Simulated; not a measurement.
## SnO2 (P4_2/mnm): Al_Sn-Sb_O, q = −1

How does the lattice of SnO2 (P4_2/mnm) respond to Al_Sn-Sb_O at charge −1, and which states lie at the filling edge? The model is a cell of 72 host atoms with 1 Sn and 1 O taken out and 1 Al and 1 Sb put in.

Program: an electronic-structure code. Level of theory: plane-wave PAW DFT, r2SCAN; relaxation and single points of a defect supercell at fixed charge in a uniform background. Results are calculated unless marked as measured.

## 1. The starting structure

The cell holds 72 atoms: 23 Sn, 47 O, 1 Sb and 1 Al. Its edges and angles: a = 9.516 Å, b = 9.516 Å, c = 9.602 Å, α = 90.0°, β = 90.0°, γ = 90.0°. It derives from SnO2 (space group P4_2/mnm). Nearest the centre at fractional (0.424, 0.424, 0.667): Sb18 at 1.03 Å, Al68 at 1.03 Å, O45 at 2.31 Å, O28 at 2.31 Å, O51 at 2.31 Å, O34 at 2.31 Å, Sn7 at 2.83 Å, Sn13 at 2.83 Å. The cell carries charge −1.

Screening for the image-charge correction: ε∞ = (4.60, 4.60, 4.91), ε0 = (13.48, 13.48, 10.42), from a response run on this crystal (DFPT, PBEsol) at that run's own cell.

The cell's shortest repeat is 9.5 Å.

Spin is on, and the cell's moment is fixed at 1 μB.

## 2. Relaxation, r2SCAN

Random displacements of about 0.05 Å break the site symmetry at the start, so that the relaxation can reach a distorted minimum if there is one. Forces are taken at one point at (¼, ¼, ¼). The cell holds 1 electron more than the neutral one, with a uniform background that keeps it neutral on the whole. The electron count is odd, so at least one spin is unpaired; this run locks the moment at 1 μB.

Input file qm1_M1.relax/input.yaml:

```yaml
crystal:
  lattice:
    - [9.51550307, 0.0, 0.0]
    - [0.0, 9.51550307, 0.0]
    - [0.0, 0.0, 9.60204439]
  atoms:
    - { symbol: Sn, position: [0.25, 0.25, 0.16666667] }
    - { symbol: Sn, position: [0.0, 0.0, 0.0] }
    - { symbol: O, position: [0.09702862, 0.40297138, 0.16666667] }
    - { symbol: O, position: [0.40297138, 0.09702862, 0.16666667] }
    - { symbol: O, position: [0.15297138, 0.15297138, 0.0] }
    - { symbol: O, position: [0.34702862, 0.34702862, 0.0] }
    - { symbol: Sn, position: [0.25, 0.25, 0.5] }
    - { symbol: Sn, position: [0.0, 0.0, 0.33333333] }
    - { symbol: O, position: [0.09702862, 0.40297138, 0.5] }
    - { symbol: O, position: [0.40297138, 0.09702862, 0.5] }
    - { symbol: O, position: [0.15297138, 0.15297138, 0.33333333] }
    - { symbol: O, position: [0.34702862, 0.34702862, 0.33333333] }
    - { symbol: Sn, position: [0.25, 0.25, 0.83333333] }
    - { symbol: Sn, position: [0.0, 0.0, 0.66666667] }
    - { symbol: O, position: [0.09702862, 0.40297138, 0.83333333] }
    - { symbol: O, position: [0.40297138, 0.09702862, 0.83333333] }
    - { symbol: O, position: [0.15297138, 0.15297138, 0.66666667] }
    - { symbol: Sb, position: [0.34702862, 0.34702862, 0.66666667] }
    - { symbol: Sn, position: [0.25, 0.75, 0.16666667] }
    - { symbol: Sn, position: [0.0, 0.5, 0.0] }
    - { symbol: O, position: [0.09702862, 0.90297138, 0.16666667] }
    - { symbol: O, position: [0.40297138, 0.59702862, 0.16666667] }
    - { symbol: O, position: [0.15297138, 0.65297138, 0.0] }
    - { symbol: O, position: [0.34702862, 0.84702862, 0.0] }
    - { symbol: Sn, position: [0.25, 0.75, 0.5] }
    - { symbol: Sn, position: [0.0, 0.5, 0.33333333] }
    - { symbol: O, position: [0.09702862, 0.90297138, 0.5] }
    - { symbol: O, position: [0.40297138, 0.59702862, 0.5] }
    - { symbol: O, position: [0.15297138, 0.65297138, 0.33333333] }
    - { symbol: O, position: [0.34702862, 0.84702862, 0.33333333] }
    - { symbol: Sn, position: [0.25, 0.75, 0.83333333] }
    - { symbol: Sn, position: [0.0, 0.5, 0.66666667] }
    - { symbol: O, position: [0.09702862, 0.90297138, 0.83333333] }
    - { symbol: O, position: [0.40297138, 0.59702862, 0.83333333] }
    - { symbol: O, position: [0.15297138, 0.65297138, 0.66666667] }
    - { symbol: O, position: [0.34702862, 0.84702862, 0.66666667] }
    - { symbol: Sn, position: [0.75, 0.25, 0.16666667] }
    - { symbol: Sn, position: [0.5, 0.0, 0.0] }
    - { symbol: O, position: [0.59702862, 0.40297138, 0.16666667] }
    - { symbol: O, position: [0.90297138, 0.09702862, 0.16666667] }
    - { symbol: O, position: [0.65297138, 0.15297138, 0.0] }
    - { symbol: O, position: [0.84702862, 0.34702862, 0.0] }
    - { symbol: Sn, position: [0.75, 0.25, 0.5] }
    - { symbol: Sn, position: [0.5, 0.0, 0.33333333] }
    - { symbol: O, position: [0.59702862, 0.40297138, 0.5] }
    - { symbol: O, position: [0.90297138, 0.09702862, 0.5] }
    - { symbol: O, position: [0.65297138, 0.15297138, 0.33333333] }
    - { symbol: O, position: [0.84702862, 0.34702862, 0.33333333] }
    - { symbol: Sn, position: [0.75, 0.25, 0.83333333] }
    - { symbol: Sn, position: [0.5, 0.0, 0.66666667] }
    - { symbol: O, position: [0.59702862, 0.40297138, 0.83333333] }
    - { symbol: O, position: [0.90297138, 0.09702862, 0.83333333] }
    - { symbol: O, position: [0.65297138, 0.15297138, 0.66666667] }
    - { symbol: O, position: [0.84702862, 0.34702862, 0.66666667] }
    - { symbol: Sn, position: [0.75, 0.75, 0.16666667] }
    - { symbol: Sn, position: [0.5, 0.5, 0.0] }
    - { symbol: O, position: [0.59702862, 0.90297138, 0.16666667] }
    - { symbol: O, position: [0.90297138, 0.59702862, 0.16666667] }
    - { symbol: O, position: [0.65297138, 0.65297138, 0.0] }
    - { symbol: O, position: [0.84702862, 0.84702862, 0.0] }
    - { symbol: Sn, position: [0.75, 0.75, 0.5] }
    - { symbol: Sn, position: [0.5, 0.5, 0.33333333] }
    - { symbol: O, position: [0.59702862, 0.90297138, 0.5] }
    - { symbol: O, position: [0.90297138, 0.59702862, 0.5] }
    - { symbol: O, position: [0.65297138, 0.65297138, 0.33333333] }
    - { symbol: O, position: [0.84702862, 0.84702862, 0.33333333] }
    - { symbol: Sn, position: [0.75, 0.75, 0.83333333] }
    - { symbol: Al, position: [0.5, 0.5, 0.66666667] }
    - { symbol: O, position: [0.59702862, 0.90297138, 0.83333333] }
    - { symbol: O, position: [0.90297138, 0.59702862, 0.83333333] }
    - { symbol: O, position: [0.65297138, 0.65297138, 0.66666667] }
    - { symbol: O, position: [0.84702862, 0.84702862, 0.66666667] }
  host:
    repeats: [2, 2, 3]
    atoms:
      - { symbol: Sn, position: [0.5, 0.5, 0.5] }
      - { symbol: Sn, position: [0.0, 0.0, 0.0] }
      - { symbol: O, position: [0.19405723, 0.80594277, 0.5] }
      - { symbol: O, position: [0.80594277, 0.19405723, 0.5] }
      - { symbol: O, position: [0.30594277, 0.30594277, 0.0] }
      - { symbol: O, position: [0.69405723, 0.69405723, 0.0] }
total_charge: -1
basis:
  ecutwfc: 500
  xc_grid: 2
hamiltonian:
  xc: r2scan
  pseudopotentials: { kind: paw, paw: { folder: soft_1 } }
kpoints:
  mp_grid: { grid: [1, 1, 1], shift: [0.25, 0.25, 0.25] }
magnetization:
  spin_polarized: true
  initial_magnetization: 1
  spin_locking: { lock_magnetization: hard }
scf:
  occupations: { method: fixed }
  max_iter: 60
output:
  forces: true
  charged_corrections:
    epsilon: [4.6, 4.6, 4.91]
    static_epsilon: [13.48, 13.48, 10.42]
    defect_position: [0.423514, 0.423514, 0.666667]
relax:
  f_tol: 0.02
  max_steps: 80
  random_displacement: { amplitude: 0.05, seed: 3916 }
checkpoint:
  write: "../qm1_M1.relax.run"
  compress: false
  write_wavefunctions: true
  write_every: 100000
```

Launch:

```sh
$ dft run input.yaml --threads 8 --pin off --max-ram 15073MiB --backend cpu --events-out ev --progress --plain --runs-dir out
```

Numbers of over 12 decimals in the logs are rounded to 6 here.

Output:

```text
[... repeated set-up lines and file paths are left out, and long positions are rounded to six places ...]
Warning: This run holds its total moment fixed (magnetization.spin_locking.lock_magnetization: hard) and mixes its density by anderson or broyden (scf.mixing.algorithm, typed or taken by auto). [...]
Engine: dft, aarch64-unknown-linux-gnu
Pseudopotentials: kind: paw
Pseudopotential: Sn, paw, valence charge 14, recommended cutoff 500 eV (meta_gga), soft_1/Sn.paw
Pseudopotential: O, paw, valence charge 6, recommended cutoff 500 eV (meta_gga), soft_1/O.paw
Pseudopotential: Sb, paw, valence charge 15, recommended cutoff 500 eV (meta_gga), soft_1/Sb.paw
Pseudopotential: Al, paw, valence charge 3, recommended cutoff 500 eV (meta_gga), soft_1/Al.paw
Functional definition: r2SCAN
  parameter k0 = 0.174
  parameter k1 = 0.065
  parameter a1 = 4.9479
  exchange = r2scan_x(k0 = k0, k1 = k1, a1 = a1)
  correlation = r2scan_c
Crystal: 72 atoms, lattice volume = 869.415 Å³
Basis set: ecut = 500 eV, 22119 PW (Γ), exchange–correlation on 144×144×144 points (8 copies of the dense FFT grid, shifted against one another)
Bands: 384, of which v1, the nominal top of the filled ones, is band 312 counted from 1 (311 counted from 0)
Symmetry: 1 space group operations
k-points: 1
Non-local potential: Sn, projectors of the file, l = 0: 2, l = 1: 2, l = 2: 2, l = 3: 1
Non-local potential: O, projectors of the file, l = 0: 2, l = 1: 2, l = 2: 1
Non-local potential: Sb, projectors of the file, l = 0: 2, l = 1: 2, l = 2: 2, l = 3: 1
Non-local potential: Al, projectors of the file, l = 0: 2, l = 1: 2, l = 2: 1
PAW form: soft (Blöchl's): semilocal exchange-correlation on the pseudo side does not see the compensation charge
PAW frozen core: Sn, regenerated for the run's functional (the file was generated under x = pbe(κ = 0.804, μ = 0.219515), c = pbe(β = 0.066725))
PAW frozen core: O, regenerated for the run's functional (the file was generated under x = pbe(κ = 0.804, μ = 0.219515), c = pbe(β = 0.066725))
PAW frozen core: Sb, regenerated for the run's functional (the file was generated under x = pbe(κ = 0.804, μ = 0.219515), c = pbe(β = 0.066725))
PAW frozen core: Al, regenerated for the run's functional (the file was generated under x = pbe(κ = 0.804, μ = 0.219515), c = pbe(β = 0.066725))
PAW one-centre angular grid: Sn, 590 points (default); XC on 160 Gauss nodes
PAW one-centre angular grid: O, 302 points (default); XC on 160 Gauss nodes
PAW one-centre angular grid: Sb, 590 points (default); XC on 160 Gauss nodes
PAW one-centre angular grid: Al, 302 points (default); XC on 160 Gauss nodes
Initial density: superposition of atomic densities (chi_scale 0.1, normalization cell, long waves kept (reshape's long-wave potential 0.54 eV rms))
Starting moments: Σ|m| = 1 μB on 72 of 72 sites
Initial wavefunctions: pseudopotential atomic-orbital guess
Functional: x = r2scan, c = r2scan; τ floored in thin density (d = 2e-4 eV/Å³)
SCF iter   1: F=—  HF=-172641.909354 eV  |F-HF|=—  |Δ(HF+E_count)|=         —  Δρ=4.00e-2 (↑4.00e-2 ↓3.95e-2)  dr2=6.62e1  dr2_τ=1.44e0  dr2_m=5.29e-2  M=1.000 μB ∫|m|=1.054 μB  β_m=1.20  ethr=3.10e-3  ⟨swp⟩=4.0  Hψ=3244  notcnv=0  defer=140
preconditioner: auto → Resta (q_TF=auto, 2.581 Å⁻¹)  ε∞=3.2  [insulator: Δε(μ)=0.151 eV  Ē_g=20.793 eV  n_scr=250 (ndim 8)  ℏωp=31.2 eV  f_vac=0.000  ε∞_Penn≈3.2]
spin=Collinear: Resta preconditioning applied to the charge; magnetization (m = ρ↑ − ρ↓) channel mixes plain (no charge-response kernel on spin).
SCF iter   2: F=—  HF=-172636.323090 eV  |F-HF|=—  |Δ(HF+E_count)|=    5.59e0  Δρ=2.73e-2 (↑2.66e-2 ↓2.73e-2)  dr2=2.34e1  dr2_τ=1.20e-1  dr2_m=1.07e-1  M=1.000 μB ∫|m|=1.226 μB  β_m=1.20  ethr=3.10e-3  ⟨swp⟩=2.5  Hψ=1455  notcnv=0  defer=140  κ⁻¹=1.0e0(r=1)
SCF iter   3: F=—  HF=-172635.527577 eV  |F-HF|=—  |Δ(HF+E_count)|=   7.96e-1  Δρ=1.42e-2 (↑1.41e-2 ↓1.42e-2)  dr2=4.15e0  dr2_τ=5.60e-2  dr2_m=9.92e-2  M=1.000 μB ∫|m|=1.358 μB  β_m=1.20  ethr=3.10e-3  ⟨swp⟩=3.0  Hψ=1358  notcnv=0  defer=139  κ⁻¹=1.3e-1(r=2)
SCF iter   4: F=—  HF=-172635.821999 eV  |F-HF|=—  |Δ(HF+E_count)|=   2.94e-1  Δρ=7.60e-3 (↑7.47e-3 ↓7.60e-3)  dr2=8.63e-1  dr2_τ=1.98e-2  dr2_m=4.97e-3  M=1.000 μB ∫|m|=1.215 μB  β_m=1.20  ethr=6.66e-4  ⟨swp⟩=3.0  Hψ=1303  notcnv=0  defer=141  κ⁻¹=2.2e-2(r=3)
SCF iter   5: F=—  HF=-172635.929130 eV  |F-HF|=—  |Δ(HF+E_count)|=   1.07e-1  Δρ=2.78e-3 (↑2.78e-3 ↓2.71e-3)  dr2=1.43e-1  dr2_τ=3.27e-3  dr2_m=1.63e-3  M=1.000 μB ∫|m|=1.181 μB  β_m=1.20  ethr=1.39e-4  ⟨swp⟩=2.5  Hψ=1358  notcnv=0  defer=141  κ⁻¹=5.9e-3(r=4)
SCF iter   6: F=—  HF=-172635.966194 eV  |F-HF|=—  |Δ(HF+E_count)|=   3.71e-2  Δρ=1.10e-3 (↑1.10e-3 ↓1.10e-3)  dr2=3.47e-2  dr2_τ=4.92e-4  dr2_m=5.67e-4  M=1.000 μB ∫|m|=1.166 μB  β_m=1.20  ethr=2.29e-5  ⟨swp⟩=2.5  Hψ=1359  notcnv=0  defer=141  κ⁻¹=5.6e-4(r=5)
SCF iter   7: F=—  HF=-172635.975513 eV  |F-HF|=—  |Δ(HF+E_count)|=   9.32e-3  Δρ=4.44e-4 (↑4.38e-4 ↓4.44e-4)  dr2=4.19e-3  dr2_τ=8.85e-5  dr2_m=9.28e-5  M=1.000 μB ∫|m|=1.169 μB  β_m=1.20  ethr=5.57e-6  ⟨swp⟩=3.0  Hψ=1231  notcnv=0  defer=141  κ⁻¹=1.5e-4(r=6)
SCF iter   8: F=—  HF=-172635.978466 eV  |F-HF|=—  |Δ(HF+E_count)|=   2.95e-3  Δρ=2.15e-4 (↑2.15e-4 ↓2.14e-4)  dr2=7.96e-4  dr2_τ=1.91e-5  dr2_m=7.98e-6  M=1.000 μB ∫|m|=1.169 μB  β_m=1.20  ethr=6.73e-7  ⟨swp⟩=2.0  Hψ=1251  notcnv=0  defer=141  κ⁻¹=1.6e-5(r=7)
SCF iter   9: F=—  HF=-172635.978745 eV  |F-HF|=—  |Δ(HF+E_count)|=   2.79e-4  Δρ=1.09e-4 (↑1.07e-4 ↓1.09e-4)  dr2=2.32e-4  dr2_τ=4.39e-6  dr2_m=1.70e-6  M=1.000 μB ∫|m|=1.168 μB  β_m=1.20  ethr=1.28e-7  ⟨swp⟩=2.0  Hψ=1255  notcnv=0  defer=141  κ⁻¹=3.6e-6(r=8)
SCF iter  10: F=—  HF=-172635.978862 eV  |F-HF|=—  |Δ(HF+E_count)|=   1.17e-4  Δρ=3.34e-5 (↑3.16e-5 ↓3.34e-5)  dr2=2.58e-5  dr2_τ=2.83e-7  dr2_m=4.74e-7  M=1.000 μB ∫|m|=1.168 μB  β_m=1.20  ethr=3.73e-8  ⟨swp⟩=2.0  Hψ=1323  notcnv=0  defer=141  κ⁻¹=1.9e-6(r=8)
SCF iter  11: F=-172635.978868 eV  HF=-172635.978870 eV  |F-HF|=1.89e-6  |Δ(HF+E_count)|=   7.45e-6  Δρ=1.42e-5 (↑1.42e-5 ↓1.36e-5)  dr2=4.79e-6  dr2_τ=6.00e-8  dr2_m=5.31e-8  M=1.000 μB ∫|m|=1.168 μB  ethr=1.61e-9  ⟨swp⟩=4.0  Hψ=2601  notcnv=0
SCF 1 converged in 11 iterations: F = -172635.978868 eV  dr2 = 4.79e-6
  greatest PAW one-centre occupation: 0.996 electrons in one spin orbital (limit 2), on the Sb atom at site 17 (counted from 0), in its partial waves of l = 2
relax step   1: F+E_penalty+E_count = -172635.97886764 eV  Δ(F+E_penalty+E_count) = +0.000e0 eV  max|allowed force component| = 1.958e1 eV/Å  Δτ_max = 0.0000 Å  (11 SCF iters, dr2 threshold 1.00e-5 eV, accepted)
[...]
SCF iter   4: F=—  HF=-172649.124256 eV  |F-HF|=—  |Δ(HF+E_count)|=   1.34e-4  Δρ=7.84e-5 (↑7.84e-5 ↓7.78e-5)  dr2=1.39e-4  dr2_τ=2.14e-6  dr2_m=1.56e-7  M=1.000 μB ∫|m|=1.131 μB  β_m=1.20  ethr=1.45e-7  ⟨swp⟩=2.0  Hψ=1255  notcnv=0  defer=136  κ⁻¹=2.0e-3(r=3)
SCF iter   5: F=—  HF=-172649.124288 eV  |F-HF|=—  |Δ(HF+E_count)|=   3.24e-5  Δρ=3.27e-5 (↑3.27e-5 ↓3.27e-5)  dr2=2.97e-5  dr2_τ=2.89e-7  dr2_m=8.36e-8  M=1.000 μB ∫|m|=1.130 μB  β_m=1.20  ethr=2.24e-8  ⟨swp⟩=2.0  Hψ=1089  notcnv=0  defer=136  κ⁻¹=3.6e-4(r=4)
SCF iter   6: F=—  HF=-172649.125355 eV  |F-HF|=—  |Δ(HF+E_count)|=   1.07e-3  Δρ=1.37e-5 (↑1.37e-5 ↓1.34e-5)  dr2=3.72e-6  dr2_τ=6.39e-8  dr2_m=9.04e-8  M=1.000 μB ∫|m|=1.131 μB  β_m=1.20  ethr=4.76e-9  ⟨swp⟩=2.0  Hψ=1255  notcnv=0  defer=136  κ⁻¹=1.1e-4(r=5)
SCF iter   7: F=—  HF=-172649.125356 eV  |F-HF|=—  |Δ(HF+E_count)|=   1.18e-6  Δρ=6.46e-6 (↑6.46e-6 ↓6.41e-6)  dr2=7.38e-7  dr2_τ=1.79e-8  dr2_m=5.41e-9  M=1.000 μB ∫|m|=1.131 μB  β_m=1.20  ethr=5.97e-10  ⟨swp⟩=2.0  Hψ=1255  notcnv=0  defer=136  κ⁻¹=1.7e-5(r=6)
SCF iter   8: F=—  HF=-172649.125357 eV  |F-HF|=—  |Δ(HF+E_count)|=   7.42e-7  Δρ=3.45e-6 (↑3.43e-6 ↓3.45e-6)  dr2=1.91e-7  dr2_τ=4.28e-9  dr2_m=9.33e-10  M=1.000 μB ∫|m|=1.131 μB  β_m=1.20  ethr=1.18e-10  ⟨swp⟩=2.0  Hψ=1255  notcnv=0  defer=136  κ⁻¹=3.3e-6(r=7)
SCF iter   9: F=-172649.125357 eV  HF=-172649.125357 eV  |F-HF|=6.53e-8  |Δ(HF+E_count)|=   1.84e-7  Δρ=1.94e-6 (↑1.94e-6 ↓1.94e-6)  dr2=7.08e-8  dr2_τ=1.39e-9  dr2_m=2.75e-10  M=1.000 μB ∫|m|=1.131 μB  ethr=1.61e-11  ⟨swp⟩=4.0  Hψ=2311  notcnv=0
SCF 17 converged in 9 iterations: F = -172649.125357 eV  dr2 = 7.08e-8
relax step  17: F+E_penalty+E_count = -172649.12535725 eV  Δ(F+E_penalty+E_count) = -2.613e-3 eV  max|allowed force component| = 1.671e-2 eV/Å  Δτ_max = 0.0152 Å  (9 SCF iters, accepted)
NSCF: frozen V_eff on 1 k-points
the band table was solved once a step of the walk had ended and its energy, with any forces and stress, was formed, with the checks that follow a solve (3340 applications of the Hamiltonian). They found nothing against the state; [...]
iter 1 solved again at ethr=1.14e-11 eV; its pass at ethr=3.10e-3 eV (dr2=7.08e-8 eV) is discarded
SCF iter   1: F=—  HF=-172649.125357 eV  |F-HF|=—  |Δ(HF+E_count)|=         —  Δρ=1.94e-6 (↑1.94e-6 ↓1.94e-6)  dr2=7.08e-8  dr2_τ=1.39e-9  dr2_m=2.75e-10  M=1.000 μB ∫|m|=1.131 μB  β_m=1.20  ethr=1.14e-11  ⟨swp⟩=1.0  Hψ=2134  notcnv=0
SCF iter   2: F=-172649.125357 eV  HF=-172649.125357 eV  |F-HF|=3.88e-8  |Δ(HF+E_count)|=   3.35e-8  Δρ=1.47e-6 (↑1.46e-6 ↓1.47e-6)  dr2=4.22e-8  dr2_τ=7.59e-10  dr2_m=2.67e-11  M=1.000 μB ∫|m|=1.131 μB  ethr=1.14e-11  ⟨swp⟩=3.0  Hψ=1688  notcnv=0
SCF 18 converged in 2 iterations: F = -172649.125357 eV  dr2 = 4.22e-8
NSCF: frozen V_eff on 1 k-points
the band table was solved once a step of the walk had ended and its energy, with any forces and stress, was formed, with the checks that follow a solve (2423 applications of the Hamiltonian). They found nothing against the state; [...]
SCF converged after 2 iterations
Stability not checked: this state was not tested for a lower state beside it, because the mixer in use, unlike msr1, does not test its closes by its own steps (another_mixer; see scf.mixing.algorithm and scf.lower_state_search)
Magnetization: 1.0000 μB (312.0000 up, 311.0000 down)
Absolute magnetization: 1.1398 μB (∫|ρ↑−ρ↓|, with the PAW one-centre terms)
Spin contamination: 0.0054 ħ² per cell (⟨S²⟩ above its minimum at these occupations)
Per-site moments (μB) at R_I (Å): [(0.000509722, 0.826201), (0.00108417, 0.844529), (0.000589961, 0.852133), [... 69 left out ...]
Free energy (F): -172649.125357 eV
Harris-Foulkes:  -172649.125357 eV  (|F-HF|=3.88e-8)
Internal energy: -172649.125357 eV  (E = F + TS)
E sigma→0 (E₀):  -172649.125357 eV
Fermi energy:    11.662631 (↑ 11.662631, ↓ 11.158314) eV
--- Per-component energies (eV) ---
  E_band       = -1872.819684
  E_kinetic    = 12151.066026
  E_local      = -38572.796377  (includes V_loc(G=0)·N_el)
  E_nonlocal   = 6185.955099
  E_hartree    = 17575.886556
  E_xc         = -6118.958510
  E_vxc        = -6885.244606  (∫ρ·V_xc dr)
  E_paw        = -113998.726365  (= ΣΔE_a)
  E_vpaw       = -10334.059401  (= ΣTr[D̂ρ^β])
  E_aug_tail   = 0.014873  (compensation charges beyond the density's cutoff)
  E_vtau       = 430.472618  (kinetic-family band-sum trace: ∫τ·v_τ [+ j·A + Jᵃ·Aᵃ] dr)
  E_ewald      = -49887.423762
  E_core_change = 15.857103  (= ΣΔE_core)
  E_smearing   = -0.000000  (= −TS)
  E_closure    = -0.000000  (closes the sum)
  E_deformation_potential = -17.844116  (in the stress; not in F)
  Σ components = -172649.125357   (vs F -172649.125357, Δ=0.00e0)
--- Forces (eV/Å), atoms counted from 1 ---
  atom   1  Sn    -0.00057284    -0.00623085     0.00411335
  atom   2  Sn     0.00274593     0.00457822    -0.00278681
  [... 4 atoms left out ...]
  atom   7  Sn    -0.00175555    -0.00392283    -0.01611227
  [... 4 atoms left out ...]
  atom  12  O      0.00553089     0.01005685    -0.00333403
  atom  13  Sn    -0.00578509     0.00180164     0.00675133
  [... 4 atoms left out ...]
  atom  18  Sb     0.00569035     0.00778697    -0.00658659
  [... 9 atoms left out ...]
  atom  28  O     -0.01193720     0.00970881     0.00150393
  [... 5 atoms left out ...]
  atom  34  O     -0.01095485     0.00815562    -0.00105331
  [... 10 atoms left out ...]
  atom  45  O     -0.00331813    -0.00251067     0.00460062
  [... 5 atoms left out ...]
  atom  51  O      0.00120415     0.00391749     0.00022754
  [... 16 atoms left out ...]
  atom  68  Al     0.00862627     0.00254161    -0.00013432
  [... 2 atoms left out ...]
  atom  71  O     -0.00407632    -0.01673372     0.00085282
  [... 1 atom left out ...]
  max |Σ_I F_I| component: 2.02e-3 eV/Å
--- Charged-cell corrections in eV (Makov–Payne, q = -1.000 e, ε = [13.480, 13.480, 10.420]) ---
  F (periodic)     = -172649.125357  (uncorrected; the corrections below are reported, never added to it)
  E_corr1          = +0.171879  (monopole, q²α_M/2ε̄L, of the cell on which ε is isotropic)
  F Makov-Payne    = -172648.953478  (F + E_corr1; no measured alignment; for a localised charge, not one spread in a band: unchecked)
  no potential alignment in this run, which stands beside a crystal: run the host's input off dft write-host-input, and read the two finished runs by dft place-levels (neither reads a slab, a wire or a sheet, whose cell leaves a vacuum)
--- Band table (eV) ---
  k-point 0 ↑: bands = ["-17.8303", "-17.8230", "-17.7527", "-17.6881", [... 376 left out ...] "20.9315", "21.0252", "21.0671", "21.0894"]
  k-point 0 ↓: bands = ["-17.7676", "-17.7445", "-17.6549", "-17.6052", [... 376 left out ...] "20.9496", "21.0449", "21.0869", "21.1211"]
--- Relaxed structure (17 steps of the walk, 16 accepted, 0 SCFs on fresh bases) ---
  F+E_penalty+E_count = -172649.12535725 eV   max|allowed force component| = 1.671e-2 eV/Å
  atoms:
    - { symbol: Sn, position: [0.250606, 0.251815, 0.167246] }
    - { symbol: Sn, position: [-0.000310, -0.000840, 0.002127] }
    [... 4 atoms left out ...]
    - { symbol: Sn, position: [0.244876, 0.248284, 0.497083] }
    [... 4 atoms left out ...]
    - { symbol: O, position: [0.349807, 0.346682, 0.326221] }
    - { symbol: Sn, position: [0.245866, 0.248111, 0.837339] }
    [... 4 atoms left out ...]
    - { symbol: Sb, position: [0.369708, 0.434751, 0.668764] }
    [... 9 atoms left out ...]
    - { symbol: O, position: [0.401049, 0.607596, 0.486847] }
    [... 5 atoms left out ...]
    - { symbol: O, position: [0.397169, 0.601972, 0.844707] }
    [... 10 atoms left out ...]
    - { symbol: O, position: [0.620850, 0.408388, 0.488084] }
    [... 5 atoms left out ...]
    - { symbol: O, position: [0.619771, 0.407937, 0.844983] }
    [... 16 atoms left out ...]
    - { symbol: Al, position: [0.638270, 0.467240, 0.666367] }
    [... 2 atoms left out ...]
    - { symbol: O, position: [0.662746, 0.649044, 0.667111] }
    [... 1 atom left out ...]
```

The job ended after 7.3 min (8 threads of Arm Neoverse V2, shared host; peak memory 5 GiB).

(Continued in part 2 of 2.)

[Logs are printed without paths, hosts, clocks, repeated set-up lines and the standing remarks that a program may print on its own settings, such as how far it seeks lower states.]

[Hosts, paths, dates, database ids (printed as entryN), source tags and the programs' standing remarks are cut or masked in the printed files.]

[A defect's name tells the site on which it was built; relaxed atoms can leave that site.]

[For some hosts the program warned that the k-mesh of the response run may be too coarse for force constants and the static dielectric constant; such warnings are not shown here.]
